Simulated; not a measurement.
# V_O in SiO2 (P4_2/mnm), charge 0

One charge state (0) of a vacancy in SiO2 (P4_2/mnm), run in a cell of 96 host atoms with 1 O taken out.

Calculated with an electronic-structure code; plane-wave PAW DFT, r2SCAN; relaxation and single points of a defect supercell.

## Step 1: The starting structure

The cell holds 95 atoms: 32 Si and 63 O. Its edges and angles: a = 9.926 Å, b = 9.926 Å, c = 11.836 Å, α = 53.4°, β = 53.4°, γ = 73.2°. It derives from SiO2 (space group P4_2/mnm). Nearest the centre at fractional (0.528, 0.722, 0.375): Si74 at 1.76 Å, Si84 at 1.76 Å, Si28 at 1.81 Å, O82 at 2.30 Å, O78 at 2.53 Å, O80 at 2.53 Å, O88 at 2.53 Å, O79 at 2.53 Å.

The host's dielectric constants go in as inputs: (3.41, 3.41, 3.58) for the electrons alone, (11.60, 11.60, 9.01) with the ions, computed on the host (DFPT, PBEsol, on the r2SCAN cell), and a cell off the functional's own equilibrium shifts the ionic part.

The cell's shortest repeat is 9.9 Å.

## Step 2: Geometry, r2SCAN

Random displacements of about 0.05 Å break the site symmetry at the start, so that the relaxation can reach a distorted minimum if there is one. Forces are taken at one point at (¼, ¼, ¼).

q0.relax/input.yaml

```yaml
crystal:
  lattice:
    - [0.0, 8.36959071, 5.3368095]
    - [8.36959071, 0.0, 5.3368095]
    - [8.36959071, 8.36959071, 0.0]
  atoms:
    - { symbol: Si, position: [0.0, 0.0, 0.0] }
    - { symbol: Si, position: [0.25, 0.25, 0.25] }
[... 1 atom line left out ...]
    - { symbol: Si, position: [0.375, 0.375, 0.375] }
[... 6 atom lines left out ...]
    - { symbol: O, position: [0.22194833, 0.02805167, 0.375] }
[... 2 atom lines left out ...]
    - { symbol: Si, position: [0.25, 0.25, 0.75] }
[... 1 atom line left out ...]
    - { symbol: Si, position: [0.375, 0.375, 0.875] }
[... 5 atom lines left out ...]
    - { symbol: O, position: [0.27805167, 0.47194833, 0.625] }
[... 1 atom line left out ...]
    - { symbol: O, position: [0.47194833, 0.27805167, 0.625] }
[... 1 atom line left out ...]
    - { symbol: Si, position: [0.25, 0.75, 0.25] }
[... 1 atom line left out ...]
    - { symbol: Si, position: [0.375, 0.875, 0.375] }
    - { symbol: O, position: [0.0, 0.5, 0.15305167] }
    - { symbol: O, position: [0.25, 0.75, 0.40305167] }
    - { symbol: O, position: [0.0, 0.5, 0.34694833] }
[... 2 atom lines left out ...]
    - { symbol: O, position: [0.27805167, 0.97194833, 0.125] }
    - { symbol: O, position: [0.22194833, 0.52805167, 0.375] }
    - { symbol: O, position: [0.47194833, 0.77805167, 0.125] }
[... 1 atom line left out ...]
    - { symbol: Si, position: [0.25, 0.75, 0.75] }
    - { symbol: Si, position: [0.125, 0.625, 0.625] }
[... 4 atom lines left out ...]
    - { symbol: O, position: [0.25, 0.75, 0.59694833] }
[... 1 atom line left out ...]
    - { symbol: O, position: [0.27805167, 0.97194833, 0.625] }
    - { symbol: O, position: [0.22194833, 0.52805167, 0.875] }
    - { symbol: O, position: [0.47194833, 0.77805167, 0.625] }
    - { symbol: Si, position: [0.5, 0.0, 0.0] }
[... 1 atom line left out ...]
    - { symbol: Si, position: [0.625, 0.125, 0.125] }
    - { symbol: Si, position: [0.875, 0.375, 0.375] }
    - { symbol: O, position: [0.5, 0.0, 0.15305167] }
[... 1 atom line left out ...]
    - { symbol: O, position: [0.5, 0.0, 0.34694833] }
[... 2 atom lines left out ...]
    - { symbol: O, position: [0.77805167, 0.47194833, 0.125] }
    - { symbol: O, position: [0.72194833, 0.02805167, 0.375] }
[... 1 atom line left out ...]
    - { symbol: Si, position: [0.5, 0.0, 0.5] }
[... 6 atom lines left out ...]
    - { symbol: O, position: [0.75, 0.25, 0.59694833] }
[... 1 atom line left out ...]
    - { symbol: O, position: [0.77805167, 0.47194833, 0.625] }
    - { symbol: O, position: [0.72194833, 0.02805167, 0.875] }
[... 2 atom lines left out ...]
    - { symbol: Si, position: [0.75, 0.75, 0.25] }
    - { symbol: Si, position: [0.625, 0.625, 0.125] }
    - { symbol: Si, position: [0.875, 0.875, 0.375] }
[... 1 atom line left out ...]
    - { symbol: O, position: [0.75, 0.75, 0.40305167] }
    - { symbol: O, position: [0.5, 0.5, 0.34694833] }
    - { symbol: O, position: [0.75, 0.75, 0.09694833] }
    - { symbol: O, position: [0.77805167, 0.97194833, 0.125] }
    - { symbol: O, position: [0.72194833, 0.52805167, 0.375] }
    - { symbol: O, position: [0.97194833, 0.77805167, 0.125] }
    - { symbol: Si, position: [0.5, 0.5, 0.5] }
[... 1 atom line left out ...]
    - { symbol: Si, position: [0.625, 0.625, 0.625] }
    - { symbol: Si, position: [0.875, 0.875, 0.875] }
    - { symbol: O, position: [0.5, 0.5, 0.65305167] }
[... 6 atom lines left out ...]
    - { symbol: O, position: [0.97194833, 0.77805167, 0.625] }
  host:
    repeats: [2, 2, 2]
    atoms:
      - { symbol: Si, position: [0.0, 0.0, 0.0] }
      - { symbol: Si, position: [0.5, 0.5, 0.5] }
      # ... 10 more atoms of the perfect host
basis:
  ecutwfc: 500
  xc_grid: 2
hamiltonian:
  xc: r2scan
  pseudopotentials: { kind: paw, paw: { folder: soft_1 } }
kpoints:
  mp_grid: { grid: [1, 1, 1], shift: [0.25, 0.25, 0.25] }
scf:
  occupations: { method: fixed }
  max_iter: 60
output:
  forces: true
  charged_corrections:
    epsilon: [3.41, 3.41, 3.58]
    static_epsilon: [11.6, 11.6, 9.01]
    defect_position: [0.528052, 0.721948, 0.375]
relax:
  f_tol: 0.02
  max_steps: 80
  random_displacement: { amplitude: 0.05, seed: 8897 }
checkpoint:
  write: "../q0.relax.run"
  compress: false
  write_wavefunctions: true
  write_every: 100000
```

Run with:

```console
$ dft run input.yaml --threads 8 --pin off --max-ram 22609MiB --backend cpu --events-out ev --progress --plain --runs-dir out
```

Numbers of over 12 decimals in the logs are rounded to 6 here.

What it wrote:

```text
[... repeated set-up lines and file paths are left out, and long positions are rounded to six places ...]
Engine: dft, aarch64-unknown-linux-gnu
Pseudopotentials: kind: paw
Pseudopotential: Si, paw, valence charge 4, recommended cutoff 500 eV (meta_gga), soft_1/Si.paw
Pseudopotential: O, paw, valence charge 6, recommended cutoff 500 eV (meta_gga), soft_1/O.paw
Functional definition: r2SCAN
  parameter k0 = 0.174
  parameter k1 = 0.065
  parameter a1 = 4.9479
  exchange = r2scan_x(k0 = k0, k1 = k1, a1 = a1)
  correlation = r2scan_c
Crystal: 95 atoms, lattice volume = 747.688 Å³
Basis set: ecut = 500 eV, 18959 PW (Γ), exchange–correlation on 150×150×180 points (8 copies of the dense FFT grid, shifted against one another)
Bands: 348, of which v1, the nominal top of the filled ones, is band 253 counted from 1 (252 counted from 0)
Symmetry: 1 space group operations
k-points: 1
Non-local potential: Si, projectors of the file, l = 0: 2, l = 1: 2, l = 2: 1
Non-local potential: O, projectors of the file, l = 0: 2, l = 1: 2, l = 2: 1
PAW form: soft (Blöchl's): semilocal exchange-correlation on the pseudo side does not see the compensation charge
PAW frozen core: Si, regenerated for the run's functional (the file was generated under x = pbe(κ = 0.804, μ = 0.219515), c = pbe(β = 0.066725))
PAW frozen core: O, regenerated for the run's functional (the file was generated under x = pbe(κ = 0.804, μ = 0.219515), c = pbe(β = 0.066725))
PAW one-centre angular grid: Si, 302 points (default); XC on 160 Gauss nodes
PAW one-centre angular grid: O, 302 points (default); XC on 160 Gauss nodes
Initial density: superposition of atomic densities (chi_scale 0.1, normalization cell, long waves kept (reshape's long-wave potential 0.20 eV rms))
Initial wavefunctions: pseudopotential atomic-orbital guess
Functional: x = r2scan, c = r2scan; τ floored in thin density (d = 2e-4 eV/Å³)
SCF iter   1: F=—  HF=-56389.907324 eV  |F-HF|=—  |Δ(HF+E_count)|=         —  Δρ=1.46e-1  dr2=1.33e2  dr2_τ=1.76e1  ethr=3.10e-3  ⟨swp⟩=5.0  Hψ=1126  notcnv=0  defer=93
preconditioner: auto → Resta (q_TF=auto, 2.556 Å⁻¹)  ε∞=3.1  [insulator: Δε(μ)=4.404 eV  Ē_g=20.843 eV  n_scr=200 (ndim 8)  ℏωp=30.5 eV  f_vac=0.000  ε∞_Penn≈3.1]
SCF iter   2: F=—  HF=-56368.255578 eV  |F-HF|=—  |Δ(HF+E_count)|=    2.17e1  Δρ=5.13e-2  dr2=1.05e1  dr2_τ=2.38e0  ethr=3.10e-3  ⟨swp⟩=4.0  Hψ=805  notcnv=0  defer=93
SCF iter   3: F=—  HF=-56372.035320 eV  |F-HF|=—  |Δ(HF+E_count)|=    3.78e0  Δρ=2.44e-2  dr2=2.00e0  dr2_τ=1.66e-1  ethr=2.08e-3  ⟨swp⟩=3.0  Hψ=549  notcnv=0  defer=92
SCF iter   4: F=—  HF=-56372.525676 eV  |F-HF|=—  |Δ(HF+E_count)|=   4.90e-1  Δρ=2.65e-3  dr2=3.48e-2  dr2_τ=4.73e-3  ethr=3.95e-4  ⟨swp⟩=3.0  Hψ=451  notcnv=0  defer=93
SCF iter   5: F=—  HF=-56372.521995 eV  |F-HF|=—  |Δ(HF+E_count)|=   3.68e-3  Δρ=6.62e-4  dr2=2.08e-3  dr2_τ=3.49e-4  ethr=6.88e-6  ⟨swp⟩=3.0  Hψ=551  notcnv=0  defer=93
SCF iter   6: F=—  HF=-56372.522539 eV  |F-HF|=—  |Δ(HF+E_count)|=   5.44e-4  Δρ=1.85e-4  dr2=2.08e-4  dr2_τ=1.86e-5  ethr=4.10e-7  ⟨swp⟩=2.0  Hψ=511  notcnv=0  defer=93
SCF iter   7: F=-56372.522526 eV  HF=-56372.522526 eV  |F-HF|=2.76e-7  |Δ(HF+E_count)|=   1.26e-5  Δρ=3.18e-5  dr2=3.91e-6  dr2_τ=7.04e-7  ethr=1.98e-9  ⟨swp⟩=3.0  Hψ=1367  notcnv=0
SCF 1 converged in 7 iterations: F = -56372.522526 eV  dr2 = 3.91e-6
  greatest PAW one-centre occupation: 0.871 electrons in one spin orbital (limit 2), on the O atom at site 9 (counted from 0), in its partial waves of l = 0
relax step   1: F+E_penalty+E_count = -56372.52252589 eV  Δ(F+E_penalty+E_count) = +0.000e0 eV  max|allowed force component| = 3.550e0 eV/Å  Δτ_max = 0.0000 Å  (7 SCF iters, dr2 threshold 1.00e-5 eV, accepted)
[... the SCF cycles and remarks between the steps are left out from here to the last step ...]
relax step   2: F+E_penalty+E_count = -56374.91588580 eV  Δ(F+E_penalty+E_count) = -2.393e0 eV  max|allowed force component| = 2.455e0 eV/Å  Δτ_max = 0.0479 Å  (6 SCF iters, dr2 threshold 1.00e-4 eV, accepted)
relax step   3: F+E_penalty+E_count = -56376.33089109 eV  Δ(F+E_penalty+E_count) = -1.415e0 eV  max|allowed force component| = 2.693e-1 eV/Å  Δτ_max = 0.0800 Å  (6 SCF iters, dr2 threshold 1.00e-4 eV, accepted)
relax step   4: F+E_penalty+E_count = -56376.35146809 eV  Δ(F+E_penalty+E_count) = -2.058e-2 eV  max|allowed force component| = 1.629e-1 eV/Å  Δτ_max = 0.0353 Å  (5 SCF iters, dr2 threshold 4.53e-6 eV, accepted)
relax step   5: F+E_penalty+E_count = -56376.35771118 eV  Δ(F+E_penalty+E_count) = -6.243e-3 eV  max|allowed force component| = 5.723e-2 eV/Å  Δτ_max = 0.0367 Å  (5 SCF iters, dr2 threshold 1.66e-6 eV, accepted)
relax step   6: F+E_penalty+E_count = -56376.35418928 eV  Δ(F+E_penalty+E_count) = +3.522e-3 eV  max|allowed force component| = 1.951e-1 eV/Å  Δτ_max = 0.0119 Å  (6 SCF iters, dr2 threshold 4.05e-7 eV, rejected (line search))
relax step   7: F+E_penalty+E_count = -56376.35936815 eV  Δ(F+E_penalty+E_count) = -1.657e-3 eV  max|allowed force component| = 2.782e-2 eV/Å  Δτ_max = 0.0060 Å  (6 SCF iters, accepted)
SCF iter   1: F=—  HF=-56376.358705 eV  |F-HF|=—  |Δ(HF+E_count)|=         —  Δρ=1.23e-4  dr2=7.43e-5  dr2_τ=6.50e-4  ethr=1.48e-7  ⟨swp⟩=5.0  Hψ=682  notcnv=0  defer=93
SCF iter   2: F=—  HF=-56376.359420 eV  |F-HF|=—  |Δ(HF+E_count)|=   7.15e-4  Δρ=6.98e-5  dr2=2.37e-5  dr2_τ=9.29e-7  ethr=1.47e-8  ⟨swp⟩=3.0  Hψ=607  notcnv=0  defer=91
SCF iter   3: F=—  HF=-56376.359416 eV  |F-HF|=—  |Δ(HF+E_count)|=   4.35e-6  Δρ=1.64e-5  dr2=9.43e-7  dr2_τ=2.60e-7  ethr=4.69e-9  ⟨swp⟩=2.0  Hψ=481  notcnv=0  defer=91
SCF iter   4: F=—  HF=-56376.359416 eV  |F-HF|=—  |Δ(HF+E_count)|=   1.89e-7  Δρ=7.01e-6  dr2=1.42e-7  dr2_τ=2.03e-8  ethr=1.86e-10  ⟨swp⟩=2.0  Hψ=496  notcnv=0  defer=91
SCF iter   5: F=-56376.359416 eV  HF=-56376.359416 eV  |F-HF|=1.50e-8  |Δ(HF+E_count)|=   9.08e-8  Δρ=2.19e-6  dr2=2.44e-8  dr2_τ=4.76e-9  ethr=1.98e-11  ⟨swp⟩=4.0  Hψ=1042  notcnv=0
SCF 8 converged in 5 iterations: F = -56376.359416 eV  dr2 = 2.44e-8
relax step   8: F+E_penalty+E_count = -56376.35941622 eV  Δ(F+E_penalty+E_count) = -4.807e-5 eV  max|allowed force component| = 1.050e-2 eV/Å  Δτ_max = 0.0017 Å  (5 SCF iters, accepted)
NSCF: frozen V_eff on 1 k-points
the band table was solved once a step of the walk had ended and its energy, with any forces and stress, was formed, with the checks that follow a solve (1795 applications of the Hamiltonian). They found nothing against the state; [...]
iter 1 solved again at ethr=4.82e-12 eV; its pass at ethr=3.10e-3 eV (dr2=2.44e-8 eV) is discarded
SCF iter   1: F=—  HF=-56376.359416 eV  |F-HF|=—  |Δ(HF+E_count)|=         —  Δρ=2.19e-6  dr2=2.44e-8  dr2_τ=4.76e-9  ethr=4.82e-12  ⟨swp⟩=1.0  Hψ=969  notcnv=0
SCF iter   2: F=-56376.359416 eV  HF=-56376.359416 eV  |F-HF|=1.21e-9  |Δ(HF+E_count)|=   4.48e-9  Δρ=6.69e-7  dr2=2.72e-9  dr2_τ=3.04e-10  ethr=4.82e-12  ⟨swp⟩=4.0  Hψ=796  notcnv=0
SCF 9 converged in 2 iterations: F = -56376.359416 eV  dr2 = 2.72e-9
NSCF: frozen V_eff on 1 k-points
the band table was solved once a step of the walk had ended and its energy, with any forces and stress, was formed, with the checks that follow a solve (1122 applications of the Hamiltonian). They found nothing against the state; [...]
SCF converged after 2 iterations
Free energy (F): -56376.359416 eV
Harris-Foulkes:  -56376.359416 eV  (|F-HF|=1.21e-9)
Internal energy: -56376.359416 eV  (E = F + TS)
E sigma→0 (E₀):  -56376.359416 eV
Fermi energy:    11.170855 eV
--- Per-component energies (eV) ---
  E_band       = 611.065668
  E_kinetic    = 12513.489569
  E_local      = -19482.220185  (includes V_loc(G=0)·N_el)
  E_nonlocal   = 3874.262771
  E_hartree    = 7219.444734
  E_xc         = -6277.504259
  E_vxc        = -8248.899576  (∫ρ·V_xc dr)
  E_paw        = -27032.368228  (= ΣΔE_a)
  E_vpaw       = -2975.004207  (= ΣTr[D̂ρ^β])
  E_aug_tail   = 0.019870  (compensation charges beyond the density's cutoff)
  E_vtau       = 490.527873  (kinetic-family band-sum trace: ∫τ·v_τ [+ j·A + Jᵃ·Aᵃ] dr)
  E_ewald      = -27187.025539
  E_core_change = -4.458150  (= ΣΔE_core)
  E_smearing   = -0.000000  (= −TS)
  E_closure    = -0.000000  (closes the sum)
  Σ components = -56376.359416   (vs F -56376.359416, Δ=0.00e0)
--- Forces (eV/Å), atoms counted from 1 ---
  atom   1  Si     0.00173641    -0.00167512    -0.00172679
  atom   2  Si    -0.00047593    -0.00001616     0.00035131
  [... 25 atoms left out ...]
  atom  28  Si    -0.00079631     0.00233146     0.00003739
  [... 1 atom left out ...]
  atom  30  O     -0.00572207    -0.00098040    -0.00116973
  [... 22 atoms left out ...]
  atom  53  O      0.00091976     0.00207681    -0.00064715
  [... 1 atom left out ...]
  atom  55  O     -0.00107848     0.00613757    -0.00011660
  [... 18 atoms left out ...]
  atom  74  Si     0.00168303     0.00003982    -0.00802625
  [... 3 atoms left out ...]
  atom  78  O     -0.00063408    -0.00106614     0.00237781
  atom  79  O     -0.00003636     0.00280920    -0.00339846
  atom  80  O     -0.00420935    -0.00240234     0.00460943
  [... 1 atom left out ...]
  atom  82  O      0.00192879     0.00314258    -0.00096622
  [... 1 atom left out ...]
  atom  84  Si     0.00217398    -0.00015949     0.01061923
  [... 11 atoms left out ...]
  max |Σ_I F_I| component: 1.04e-2 eV/Å
--- Band table (eV) ---
  k-point 0: bands = ["-13.4199", "-12.7285", "-12.5283", "-12.4756", [... 340 left out ...] "23.7307", "23.7777", "23.8127", "23.8410"]
--- Relaxed structure (8 steps of the walk, 7 accepted, 0 SCFs on fresh bases) ---
  F+E_penalty+E_count = -56376.35941622 eV   max|allowed force component| = 1.050e-2 eV/Å
  atoms:
    - { symbol: Si, position: [-0.000824, -0.001995, 0.001222] }
    - { symbol: Si, position: [0.250342, 0.251810, 0.248722] }
    [... 25 atoms left out ...]
    - { symbol: Si, position: [0.368843, 0.881333, 0.374706] }
    [... 1 atom left out ...]
    - { symbol: O, position: [0.254270, 0.749686, 0.401416] }
    [... 22 atoms left out ...]
    - { symbol: O, position: [0.500767, -0.004531, 0.155125] }
    [... 1 atom left out ...]
    - { symbol: O, position: [0.500454, -0.004059, 0.348009] }
    [... 18 atoms left out ...]
    - { symbol: Si, position: [0.739740, 0.745420, 0.257209] }
    [... 3 atoms left out ...]
    - { symbol: O, position: [0.747972, 0.749249, 0.404873] }
    - { symbol: O, position: [0.500887, 0.502213, 0.344561] }
    - { symbol: O, position: [0.748032, 0.749130, 0.097700] }
    [... 1 atom left out ...]
    - { symbol: O, position: [0.726861, 0.523297, 0.374681] }
    [... 1 atom left out ...]
    - { symbol: Si, position: [0.504781, 0.510331, 0.492240] }
    [... 11 atoms left out ...]
```

It took 92 s on 8 threads of Arm Neoverse V2, shared host; peak memory 2.4 GiB.

Step by step:

```
step  energy less that of the first step (eV)  largest force component (eV/Å)
   1                                   0.0000                          3.5501
   2                                  -2.3934                          2.4554
   3                                  -3.8084                          0.2693
   4                                  -3.8289                          0.1629
   5                                  -3.8352                          0.0572
   6                                  -3.8317                          0.1951
   7                                  -3.8368                          0.0278
   8                                  -3.8369                          0.0105
```

Relaxation step 6 was tried and not accepted.

The atoms that moved most (Å, from the sites as typed, ahead of the random displacement, the mean shift of all atoms taken out):

```
atom      dx      dy      dz  length
Si74   0.026  -0.026  -0.080   0.088
Si84   0.026  -0.026   0.080   0.088
Si28   0.055  -0.055   0.000   0.077
 O82  -0.038   0.038   0.000   0.054
 O44  -0.023   0.017   0.021   0.036
 O53  -0.016   0.023  -0.021   0.035
 O30  -0.012   0.021   0.020   0.032
 O55  -0.021   0.012  -0.020   0.031
```

The largest force component ends at 0.0105 eV/Å, within the tolerance of 0.02 eV/Å. The energy fell by 3.84 eV, counted from the randomly displaced start.

Neighbours of the ideal centre at the end:

```
atom  distance (Å)
Si84         1.677
Si74         1.678
Si28         1.886
 O82         2.352
 O44         2.488
 O53         2.492
 O55         2.492
 O30         2.493
 O88         2.516
 O78         2.518
 O80         2.520
 O79         2.521
```

[end of part 1 of 2]

[Logs are printed without paths, hosts, clocks, repeated set-up lines and the standing remarks that a program may print on its own settings, such as how far it seeks lower states.]

[Hosts, paths, dates, database ids (printed as entryN), source tags and the programs' standing remarks are cut or masked in the printed files.]

[A defect's name tells the site on which it was built; relaxed atoms can leave that site.]

[For some hosts the program warned that the k-mesh of the response run may be too coarse for force constants and the static dielectric constant; such warnings are not shown here.]
